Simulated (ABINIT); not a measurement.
An input for ABINIT 10.8.3 (PbS (Cmcm)):

```
acell 3*1.0 Angstrom
rprim 
  2.079952695000 -5.991296865000 0.000000000000
  2.079952695000 5.991296865000 0.000000000000
  0.000000000000 0.000000000000 4.279320940000
ntypat 2
znucl 82 16
natom 4
typat 1 1 2 2
xred 
  0.869436650000 0.130563350000 0.750000000000
  0.130563350000 0.869436650000 0.250000000000
  0.645202910000 0.354797090000 0.750000000000
  0.354797090000 0.645202910000 0.250000000000
pp_dirpath "pseudos"
pseudos "Pb.upf, S.upf"
ecut 24
ngkpt 6 6 6
nshiftk 1
shiftk 0 0 0
kptopt 1
chksymbreak 0
nband 26
occopt 1
tolvrs 1e-10
nstep 60
prtwf 0
optforces 0
optstress 0
indata_prefix "in"
outdata_prefix "out"
tmpdata_prefix "tmp"
```

```sh
OMP_NUM_THREADS=1 mpirun -n 4 abinit run.abi > log
```

Question: Estimate wall time and host memory on 4 MPI ranks of Arm Neoverse V1, shared host.

It took 68 s; on shared hardware allow 34 s to 2.3 min. Peak host memory was 0.4 GiB.

[Paths, hosts, dates, memory and timing lines, banners, echoed tables and standing remarks are left out of the program output.]

[Logs are printed without paths, hosts, clocks, repeated set-up lines and the standing remarks that a program may print on its own settings, such as how far it seeks lower states.]

[Runs of the session that timed out or met a known fault of the program may be left out.]

[Hosts, paths, dates, database ids (printed as entryN), source tags and the programs' standing remarks are cut or masked in the printed files.]

[G0W0 gaps are taken among the corrected bands and points alone; a level outside them can change the order at an edge.]

[Where the unnamed code stands beside ABINIT at settings called matched, ABINIT's density can come from a denser mesh and the files from another edition; pairs whose starting gaps differed by over 0.03 eV were left out, so agreement reads better than it is.]
